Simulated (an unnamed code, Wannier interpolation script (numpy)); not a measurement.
# Strain and the Hall conductivities of Cs, part 2 of 2

How sensitive is the Hall response of Cs to the lattice?

unnamed code; PBE, plane waves, spinors with spin–orbit coupling; Wannier interpolation.

So far. Step 6 (The Wannier set): The run wrote the overlaps, projections and energies for the next step. Step 8 (The state with spin–orbit coupling, the unnamed code): The run, held to time reversal, converged; its Fermi energy lies at 1.98 eV on this program's zero.

## Step 9: Overlaps and projections

Level of this step: PBE plane-wave DFT on spinors with spin-orbit coupling, PAW potentials; Wannier functions (unnamed code).

The Wannier step is made anew for this run.

Trial orbitals: Cs 6s and Cs 6p (8 spinor functions). The windows are counted from the Fermi energy of the run before: outer to 23.0 eV above it, frozen to 1.6 eV.

The input, input.yaml:

```yaml
crystal:
  lattice:
    - [0.0, 4.02975329, 3.79040231]
    - [4.02975329, 0.0, 3.79040231]
    - [4.02975329, 4.02975329, 0.0]
  atoms:
    - { symbol: Cs, position: [0.0, 0.0, 0.0] }
kpoints:
  mp_grid: { grid: [5, 5, 5] }
scf:
  occupations: { method: fermi_dirac, width: 0.05 }
  n_extra_bands: 9
  max_iter: 120
hamiltonian:
  xc: pbe
magnetization:
  noncollinear: true
  spin_orbit: true
checkpoint:
  read: ck
output:
  wannier:
    kmesh: [3, 3, 3]
    projections: [{ species: Cs, l: s, shell: 6 }, { species: Cs, l: p, shell: 6 }]
    seedname: w
    disentanglement: { window: [0.19, 24.98], frozen_window: [0.19, 3.61] }
```

Run with:

```sh
$ dft run input.yaml --threads 2 --pin off --max-ram 5120MiB --backend cpu --events-out ev --progress --plain --runs-dir out
```

Numbers of over 12 decimals in the logs are rounded to 6 here.

What it wrote:

```text
[...]
Crystal: 1 atoms, lattice volume = 123.104 Å³
Basis set: ecut = 420 eV, 2421 PW (Γ)
Bands: 18, of which v1, the nominal top of the filled ones, is band 9 counted from 1 (8 counted from 0)
Symmetry: 16 space group operations + 16 with time reversal
[...]
k-points: 18 of 125
Projection manifold: j_resolved (fully-relativistic pseudo-atomic orbitals)
[...]
k-point 0: bands = [... 5 lower, -8.1966, -8.1953, -8.1953, 0.3368, 0.3368, 4.2905, 4.2905, 4.3160, ... 5 higher]
  k-point 1: bands = [... 5 lower, -8.2270, -8.2017, -8.2017, 0.7154, 0.7154, 3.7664, 3.7664, 4.3602, ... 5 higher]
  k-point 2: bands = [... 5 lower, -8.2755, -8.2111, -8.2111, 1.6303, 1.6303, 2.9142, 2.9142, 4.1336, ... 5 higher]
  k-point 17: bands = [... 5 lower, -8.2849, -8.2526, -8.2526, 2.5429, 2.5429, 2.8883, 2.8883, 3.4143, ... 5 higher]
[key lines of the parts left out:]
SCF converged after 2 iterations
Magnetization: |M| = 0.0000 μB,  M = (+0.0000, +0.0000, +0.0000) μB
Free energy (F): -5675.041163 eV
Fermi energy:    1.980930 eV
```

Run time: 45 s. Hardware: 2 threads of Arm Neoverse V1, shared host; peak memory 0.64 GiB.

The run wrote the overlaps, projections and energies for the next step.

## Step 10: Interpolation on dense meshes

The script again builds its own model from the overlaps and sums it.

The input, berry.in:

```
seed = w
model = projections
fermi_energy = 1.98093
temperature = 100
threads = 2
electrons = 1
meshes = 21 21 21  45 45 45  69 69 69
reduce_mesh = true
outer_window = 0.19 24.91
frozen_window = 0.19 4.38
subspace_iterations = 15
spread_steps = 150
start = atomic
broadening = 0.1
bands_file = bands.tsv
path = 0 0 0  0 0.5 0.5  0.25 0.75 0.5  -0 0.5 -0  0 0 0  0.5 0.5 -0
check_window = 1.5
```

Run with:

```sh
$ python berry.py berry.in
```

What it wrote:

```text
Wannier interpolation of Berry-phase quantities

 bands 100, functions 8, k-points 27 (3 3 3), neighbours 12
 states in the outer window: 84 to 90; frozen: 6 to 6
 subspace: Omega_I = 32.4621 A^2 after 15 iterations; least singular value of the projections 3.91e-13; spread descent 150 steps; share on the trial orbitals 0.6064
 total spread 97.5732 A^2
   n      centre (A)                     spread (A^2)
   1    0.1790    0.0992   -0.1716    11.5329
   2    0.0089    0.0725    0.3191    11.8177
   3   -0.4404   -0.0200    0.4570    10.8361
   4    0.0124   -0.0178   -1.3194    10.8326
   5   -2.2557    0.0578    0.0296    12.3005
   6    0.0958   -0.0527   -0.1836    13.0860
[...]
sums are averaged over 32 operations of the point group (16 with time reversal)
 Fermi level of the model for 1 electrons at 100 K: 1.5277 eV (-453 meV from the typed one)

 bands on the path within 1.5 eV of the Fermi level: miss against the run's own, r.m.s. 348.4 meV, largest 1275 meV (412 levels)
 model ready after 3 s

 anomalous Hall conductivity at the Fermi level (S/cm)
   mesh            T = 0: yz          zx          xy    |  T: yz          zx          xy       seconds   points summed
   21   21   21          0.0         0.0         0.0  |         0.0         0.0         0.0       0.9      9261
   45   45   45          0.0         0.0         0.0  |         0.0         0.0         0.0       0.7      7776
   69   69   69          0.0         0.0         0.0  |         0.0         0.0         0.0       2.2     25272
 mesh 21 21 21: spin Hall z:xy x:yz y:zx      43.6      52.6      -6.7; orbital     -12.5     -65.6     -25.5; Nernst   0.000   0.000   0.000
 mesh 45 45 45: spin Hall z:xy x:yz y:zx      65.7      66.7      16.6; orbital     -13.2     -56.3     -11.2; Nernst   0.000   0.000   0.000
 mesh 69 69 69: spin Hall z:xy x:yz y:zx      65.4      68.1      35.0; orbital      -9.8     -48.0     -24.2; Nernst   0.000   0.000   0.000
 largest part removed by the averaging on the shifted mesh 21 21 21 (noise of model and mesh): ahc 192, shc 140, ohc 238

 at the Fermi level, T = 100 K: states below 0.999, density of states 1.698 /eV a cell
[...]
plasma energies xx yy zz (eV):    2.998    2.998    3.005
[...]
spin Hall conductivity ((hbar/e) S/cm); rows current, columns field
   x         0.0        0.0        0.0
             0.0        0.0       68.1
             0.0      -35.0        0.0
   y         0.0        0.0      -68.1
             0.0        0.0        0.0
            35.0        0.0        0.0
   z         0.0       65.4        0.0
           -65.4        0.0        0.0
             0.0        0.0        0.0
 orbital (atom-centred) Hall conductivity ((hbar/e) S/cm); rows current, columns field
   x         0.0        0.0        0.0
             0.0        0.0      -48.0
             0.0       24.2        0.0
   y         0.0        0.0       48.0
             0.0        0.0        0.0
           -24.2        0.0        0.0
   z         0.0       -9.8        0.0
             9.8        0.0        0.0
             0.0        0.0        0.0
[...]
done after 7 s
```

The job ended after 7.5 s (2 threads; peak memory 0.29 GiB; 11 s of CPU time).

The model misses the run's bands near the Fermi energy by more than 50 meV r.m.s. or 400 meV, so its sums are not taken as properties.

Numbers from this step:

| Quantity | Value |
| --- | --- |
| least singular value of the projections | 3.91e-13 |
| miss along the path near the Fermi energy, r.m.s. | 0.3484 eV |
| miss along the path near the Fermi energy, largest | 1.275 eV |

## Step 11: Results

```
comparison : none obtained
```

What this shows: Fewer than two runs gave values that stand (unstrained: the model missed its limits, axial strain +0.080: the model missed its limits and axial strain -0.040: the model missed its limits), so the series gives no comparison.

[Logs and program files are shortened in this print: banners, set-up blocks, solver, clock and traceback lines can be left out without a mark of their own.]

[Logs are printed without paths, hosts, clocks, repeated set-up lines and the standing remarks that a program may print on its own settings, such as how far it seeks lower states.]

[Hosts, paths, dates, database ids (printed as entryN), source tags and the programs' standing remarks are cut or masked in the printed files.]

[Where a cell is said to come from a database of computed structures, the database is the Materials Project.]

[Lattice constants of own cells that a recipe calls measured were typed without a cited source.]
